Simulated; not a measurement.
# SbSI (Pnma): band gap by G0W0 on LDA, part 3 of 3

How far does one-shot GW move the LDA gap of SbSI (Pnma)?

LDA, then G0W0 on it, plane waves, PAW. Known limits of the many-body steps: finite bands, screening cutoff and k mesh; no spin-orbit coupling in G0W0; screening cutoff under 40 eV in some runs.

So far. Step 2 (Bands along the symmetry lines): Over mesh and path the gap is 1.444 eV, from k = (0.000, 0.500, 0.500) to k = (0.350, 0.000, 0.500). The least direct gap found is 1.589 eV, at k = (0.000, 0.000, 0.400). On the 4×6×2 mesh alone the same run gives 1.450 eV, so that mesh misses an edge of LDA: 1.450 − 1.444 = +0.006 eV. Step 3 (G0W0 on the 2×4×2 mesh): Over 11 of 12 irreducible mesh points the G0W0 gap is 2.149 eV, from k = (0.000, -0.500, -0.500) to k = (-0.500, 0.000, -0.500).

The database entry behind the starting cell differs from later determinations by our own check (chain axis about 1.5 % long), so it need not match the best structure at ambient conditions.

In doubt: masses and optical values from hybrid runs of this build are listed as unsure (in some of the runs), which bears on the screening that GW takes from such a start.

### 4. Spin-orbit coupling

This run has two-component orbitals with spin-orbit coupling.

This step: DFT, LDA with spin-orbit coupling, plane waves, PAW.

Contents of input.yaml:

```yaml
crystal:
  lattice:
    - [8.49, 0.0, 0.0]
    - [0.0, 4.16, 0.0]
    - [0.0, 0.0, 10.1]
  atoms:
    - { symbol: Sb, position: [0.1164504664, 0.25, 0.8747998122] }
    - { symbol: Sb, position: [0.8835495336, 0.75, 0.1252001878] }
    - { symbol: Sb, position: [0.6164504664, 0.25, 0.6252001878] }
    - { symbol: Sb, position: [0.3835495336, 0.75, 0.3747998122] }
    - { symbol: S, position: [0.8426985438, 0.25, 0.9594393797] }
    - { symbol: S, position: [0.1573014562, 0.75, 0.0405606203] }
    - { symbol: S, position: [0.3426985438, 0.25, 0.5405606203] }
    - { symbol: S, position: [0.6573014562, 0.75, 0.4594393797] }
    - { symbol: I, position: [0.5156151656, 0.25, 0.1753025536] }
    - { symbol: I, position: [0.4843848344, 0.75, 0.8246974464] }
    - { symbol: I, position: [0.0156151656, 0.25, 0.3246974464] }
    - { symbol: I, position: [0.9843848344, 0.75, 0.6753025536] }
kpoints:
  mp_grid: { grid: [4, 6, 2] }
  band_path:
    path:
      - [0.0, 0.0, 0.0]
      - [0.5, 0.0, 0.0]
      - [0.5, 0.5, 0.0]
      - [0.0, 0.5, 0.0]
      - [0.0, 0.0, 0.5]
      - [0.5, 0.0, 0.5]
      - [0.5, 0.5, 0.5]
      - [0.0, 0.5, 0.5]
      - [0.35, 0.0, 0.5]
      - [0.0, 0.0, 0.4]
    npoints: 1
hamiltonian:
  xc: lda
scf:
  occupations: { method: fixed }
  n_extra_bands: 16
magnetization:
  noncollinear: true
  spin_orbit: true
output:
  eigenvalues: true
```

Command:

```sh
dft run input.yaml --threads 3 --pin off --max-ram 92160MiB --backend cuda --events-out ev --progress --plain --runs-dir out --devices 1 --max-vram 13GiB
```

Numbers of over 12 decimals in the logs are rounded to 6 here.

The log of the run:

```text
[...]
GPUs: using 1 of 1 available (devices: 1).
[...]
non-collinear run that drives no moment, with spin-orbit: no starting moment large enough to seed its density (crystal.atoms[].spin), no starting occupations that ask for one, no magnetisation constraint and no magnetic field, so the semilocal B_xc is pinned to zero
[...]
GPU FFT provider: cuFFT
GPU libraries: cuBLAS 13.8.2, cuFFT 12.4.0, cuSOLVER 12.3.4
Crystal: 12 atoms, lattice volume = 356.716 Å³
Basis set: ecut = 420 eV, 6941 PW (Γ)
Bands: 168, of which v1, the nominal top of the filled ones, is band 152 counted from 1 (151 counted from 0)
Symmetry: 8 space group operations + 8 with time reversal
[...]
k-points: 24 of 48
Projection manifold: j_resolved (fully-relativistic pseudo-atomic orbitals)
[...]
GPU buffer pool allocated for 129600 grid points (all kernels)
[...]
SCF iter   1: F=—  HF=-58272.294652 eV  |F-HF|=—  |Δ(HF+E_count)|=         —  Δρ=3.23e-2  dr2=1.21e1  dr2_m=0.00e0 (ungated)  ethr=3.10e-3  |M|=0.00e0 ∫|m|=0.00e0 μB  |m|>n=0.0e0 m-floor=0.0e0 τ_xc=0.0e0  β_m=0.30  ⟨swp⟩=5.0  Hψ=8868  notcnv=0  defer=258
[...]
spin=Noncollinear: Resta preconditioning applied to the charge; magnetization (m_x, m_y, m_z) channels mix plain (no charge-response kernel on spin).
SCF iter   2: F=—  HF=-58270.379643 eV  |F-HF|=—  |Δ(HF+E_count)|=    1.92e0  Δρ=1.93e-2  dr2=3.54e0  dr2_m=0.00e0 (ungated)  ethr=3.10e-3  |M|=0.00e0 ∫|m|=0.00e0 μB  |m|>n=0.0e0 m-floor=0.0e0 τ_xc=0.0e0  β_m=0.47  ⟨swp⟩=2.9  Hψ=2576  notcnv=0  defer=262
[...]
SCF iter   9: F=-58269.582192 eV  HF=-58269.582192 eV  |F-HF|=1.48e-8  |Δ(HF+E_count)|=   1.85e-8  Δρ=3.08e-6  dr2=3.71e-8  dr2_m=0.00e0 (ungated)  ethr=6.58e-11  |M|=0.00e0 ∫|m|=0.00e0 μB  |m|>n=0.0e0 m-floor=0.0e0 τ_xc=0.0e0  ⟨swp⟩=11.4  Hψ=10545  notcnv=0
SCF 1 converged in 9 iterations: F = -58269.582192 eV  dr2 = 3.71e-8
[...]
SCF converged after 9 iterations
Magnetization: |M| = 0.0000 μB,  M = (+0.0000, +0.0000, +0.0000) μB
Absolute magnetization: 0.0000 μB (∫|m|)
  site 0: m = (+0.0000, +0.0000, +0.0000) μB, |m| = 0.0000 μB  (R = 1.02 Å)
  site 1: m = (+0.0000, +0.0000, +0.0000) μB, |m| = 0.0000 μB  (R = 1.02 Å)
  site 2: m = (+0.0000, +0.0000, +0.0000) μB, |m| = 0.0000 μB  (R = 1.02 Å)
  site 3: m = (+0.0000, +0.0000, +0.0000) μB, |m| = 0.0000 μB  (R = 1.02 Å)
  site 4: m = (+0.0000, +0.0000, +0.0000) μB, |m| = 0.0000 μB  (R = 1.02 Å)
  site 5: m = (+0.0000, +0.0000, +0.0000) μB, |m| = 0.0000 μB  (R = 1.02 Å)
  site 6: m = (+0.0000, +0.0000, +0.0000) μB, |m| = 0.0000 μB  (R = 1.02 Å)
  site 7: m = (+0.0000, +0.0000, +0.0000) μB, |m| = 0.0000 μB  (R = 1.02 Å)
  site 8: m = (+0.0000, +0.0000, +0.0000) μB, |m| = 0.0000 μB  (R = 1.28 Å)
  site 9: m = (+0.0000, +0.0000, +0.0000) μB, |m| = 0.0000 μB  (R = 1.28 Å)
  site 10: m = (+0.0000, +0.0000, +0.0000) μB, |m| = 0.0000 μB  (R = 1.28 Å)
  site 11: m = (+0.0000, +0.0000, +0.0000) μB, |m| = 0.0000 μB  (R = 1.28 Å)
Free energy (F): -58269.582192 eV
[...]
Internal energy: -58269.582192 eV  (E = F + TS)
E sigma→0 (E₀):  -58269.582192 eV
Fermi energy:    6.578229 eV
[...]
--- Band table (eV; the first three rows and the last of 24) ---
  k-point 0: bands = [... 148 lower, 6.1790, 6.1790, 6.2636, 6.2636, 7.9911, 7.9911, 8.3242, 8.3242, ... 12 higher]
  k-point 1: bands = [... 148 lower, 6.4253, 6.4253, 6.4253, 6.4253, 7.9438, 7.9438, 7.9438, 7.9438, ... 12 higher]
  k-point 2: bands = [... 148 lower, 6.3447, 6.3447, 6.4733, 6.4733, 8.4155, 8.4155, 8.5094, 8.5094, ... 12 higher]
  k-point 23: bands = [... 148 lower, 6.1306, 6.1306, 6.1306, 6.1306, 8.9615, 8.9615, 8.9615, 8.9615, ... 12 higher]
```

Run time: 15 s. Hardware: 1 × NVIDIA H100 80GB HBM3 (shared by 6 runs) with 3 threads of AMD EPYC 7R13 (Zen 3), shared host; peak memory 1.5 GiB.

This step gave:

```
gap                  : 1.260 eV
valence top at       : k = (-0.500, 0.167, 0.000)
conduction bottom at : k = (0.350, 0.000, 0.500)
least direct gap     : 1.403 eV
```

Over mesh and listed points the gap is 1.260 eV, from k = (-0.500, 0.167, 0.000) to k = (0.350, 0.000, 0.500). The least direct gap found is 1.403 eV, at k = (0.000, 0.000, 0.400). On the 4×6×2 mesh alone the same run gives 1.265 eV, so that mesh misses an edge of LDA+SOC: 1.265 − 1.260 = +0.005 eV. LDA+SOC against LDA: 1.260 − 1.444 = −0.184 eV. Mesh, set of files and cutoff are the same, but the valence top lies at another k point, so this need not be the shift of one pair of states. The spin-orbit run sees mesh and listed points alone, so its gap is an upper bound: the coupling can move an edge off these points, and the change over the zone, its sign included where it is small, is not known.

### 5. Side by side

Each gap is the least one over the points named; times are wall times on shared hosts, not benchmarks. A G0W0 time includes the run's own self-consistent start. Runs with listed points see these and the mesh alone, so an edge that moves elsewhere is missed. Rows marked * are further runs, not shown as steps, whose inputs differ from the G0W0 step on the same start in the columns given; solver thresholds can differ too. Symmetry makes (0.000, 0.500, 0.500) and (0.000, -0.500, -0.500) one point.

| level | mesh | files, cutoff | bands summed, screening | points | gap (eV) | valence top | conduction bottom | least direct gap (eV) | time |
| --- | --- | --- | --- | --- | --- | --- | --- | --- | --- |
| LDA | 4×6×2 | soft_2 PAW, 420 eV | - | mesh and path | 1.444 | (0.000, 0.500, 0.500) | (0.350, 0.000, 0.500) | 1.589 | 14 s |
| LDA+SOC | 4×6×2 | soft_2 PAW, 420 eV | - | mesh and listed points | 1.260 | (-0.500, 0.167, 0.000) | (0.350, 0.000, 0.500) | 1.403 | 15 s |
| G0W0@LDA* | 2×4×2 | soft_2 PAW, 420 eV | 250, 36 eV | 11 of 12 irreducible mesh points | 2.032 | (0.000, -0.500, -0.500) | (-0.500, 0.000, -0.500) | 2.325 | 21 s |
| G0W0@LDA* | 2×4×2 | soft_2 PAW, 420 eV | 570, 72 eV | 11 of 12 irreducible mesh points | 2.093 | (0.000, -0.500, -0.500) | (-0.500, 0.000, -0.500) | 2.367 | 55 s |
| G0W0@LDA | 2×4×2 | soft_2 PAW, 420 eV | 1140, 120 eV | 11 of 12 irreducible mesh points | 2.149 | (0.000, -0.500, -0.500) | (-0.500, 0.000, -0.500) | 2.413 | 93 s |
| G0W0@LDA* | 2×4×2 | soft_2 PAW, 420 eV | 1140, 120 eV, plasmon pole | 11 of 12 irreducible mesh points | 2.138 | (0.000, -0.500, -0.500) | (-0.500, 0.000, -0.500) | 2.424 | 2.2 min |

### 6. What came out

```
LDA gap over mesh and path                         : 1.444 eV, from k = (0.000, 0.500, 0.500) to k = (0.350, 0.000, 0.500)
G0W0@LDA gap over 11 of 12 irreducible mesh points : 2.149 eV, from k = (0.000, -0.500, -0.500) to k = (-0.500, 0.000, -0.500)
LDA+SOC gap over mesh and listed points            : 1.260 eV
GW settings                                        : 2×4×2 mesh, 1064 empty bands, screening to 120 eV
known limits                                       : finite bands, screening cutoff and k mesh; no spin-orbit coupling in G0W0; screening cutoff under 40 eV in some runs
```

In words: Over 11 of 12 irreducible mesh points the G0W0 gap is 2.149 eV, from k = (0.000, -0.500, -0.500) to k = (-0.500, 0.000, -0.500). The LDA gap of this run on the mesh is 1.446 eV. The two states that bound the G0W0 gap lie that far apart at the start, so the correction of the gap is 2.149 − 1.446 = +0.703 eV. The valence state moves by 6.157 − 6.471 = −0.314 eV and the conduction state by 8.306 − 7.917 = +0.389 eV, on the run's own scale; with 250 bands the edge states move by +0.396 and +0.982 eV, so the split between the edges depends on the bands and cutoff. Over mesh and path, LDA puts the conduction bottom at k = (0.350, 0.000, 0.500), where no G0W0 correction was computed. The G0W0 gap over the whole zone is therefore not known from this run; at its settings it can only be equal to or under the 2.149 eV found, and no correction is carried over from another point. For the start itself the gap is 1.444 eV over mesh and path and 1.446 eV on the mesh of the G0W0 run, in runs that differ in mesh (4×6×2 and 2×4×2). From 250 bands and 36 eV to 1140 bands and 120 eV the gap moves by 2.149 − 2.032 = +0.117 eV (rung by rung 2.032, 2.093, 2.149 eV); bands and screening cutoff rise together, so their parts are not told apart. A line in one over the bands through the two highest rungs gives 2.149 + (2.149 − 2.093) × 570 / (1140 − 570) = 2.205 eV, and through the pair below 2.093 + (2.093 − 2.032) × 250 / (570 − 250) = 2.141 eV. The two differ by 0.064 eV, not under the 0.030 eV asked, so the law does not hold well over these rungs and the limit is not known. With the plasmon pole model in place of the contour deformation model and all else as in the G0W0@LDA row with 1140 bands, the gap differs by 2.138 − 2.149 = −0.011 eV. G0W0 on other starts in this series, not shown as steps and not all at these settings: 2.452 eV on HSE06 (2×4×2, soft_2 PAW, 1140 bands, 120 eV) and 2.629 eV on PBE0 (2×4×2, soft_2 PAW, 1140 bands, 120 eV). LDA+SOC against LDA: 1.260 − 1.444 = −0.184 eV. Mesh, set of files and cutoff are the same, but the valence top lies at another k point, so this need not be the shift of one pair of states. The spin-orbit run sees mesh and listed points alone, so its gap is an upper bound: the coupling can move an edge off these points, and the change over the zone, its sign included where it is small, is not known. What spin-orbit coupling does to the G0W0 levels was not computed, so no sum with the G0W0 gap is formed. The G0W0 runs are scalar-relativistic. No pair of G0W0 runs that differ in the mesh alone is shown (2×4×2 is a supercell whose nearest images lie 17 Å apart), so the error from the mesh is not known here. G0W0@LDA runs of this series with other atomic data on the same mesh, not shown as steps, give 2.180 eV (hard PAW, 520 eV, 1666 bands, screening to 156 eV); where bands and cutoffs differ too, the part of the files is not isolated. A screening cutoff under 40 eV is crude: G0W0@LDA with 250 bands at 36 eV.

[Paths, hosts, dates, memory and timing lines, banners, echoed tables and standing remarks are left out of the program output.]

[Logs are printed without paths, hosts, clocks, repeated set-up lines and the standing remarks that a program may print on its own settings, such as how far it seeks lower states.]

[Runs of the session that timed out or met a known fault of the program may be left out.]

[Cells called generated may have been cut or substituted from an entry of the Crystallography Open Database or the Materials Project.]

[Hosts, paths, dates, database ids (printed as entryN), source tags and the programs' standing remarks are cut or masked in the printed files.]

[Where an RPA ε∞ is given, it is that of the G0W0 mesh and is not shown converged in it. Names of k-points follow the symmetry that the program found, which can be lower than the space group named. Band edges on a path are those of the sampled points; other points can move an edge, and change direct to indirect where valleys lie close.]

[Hybrid gaps are those of their k-mesh and are not shown converged in it.]
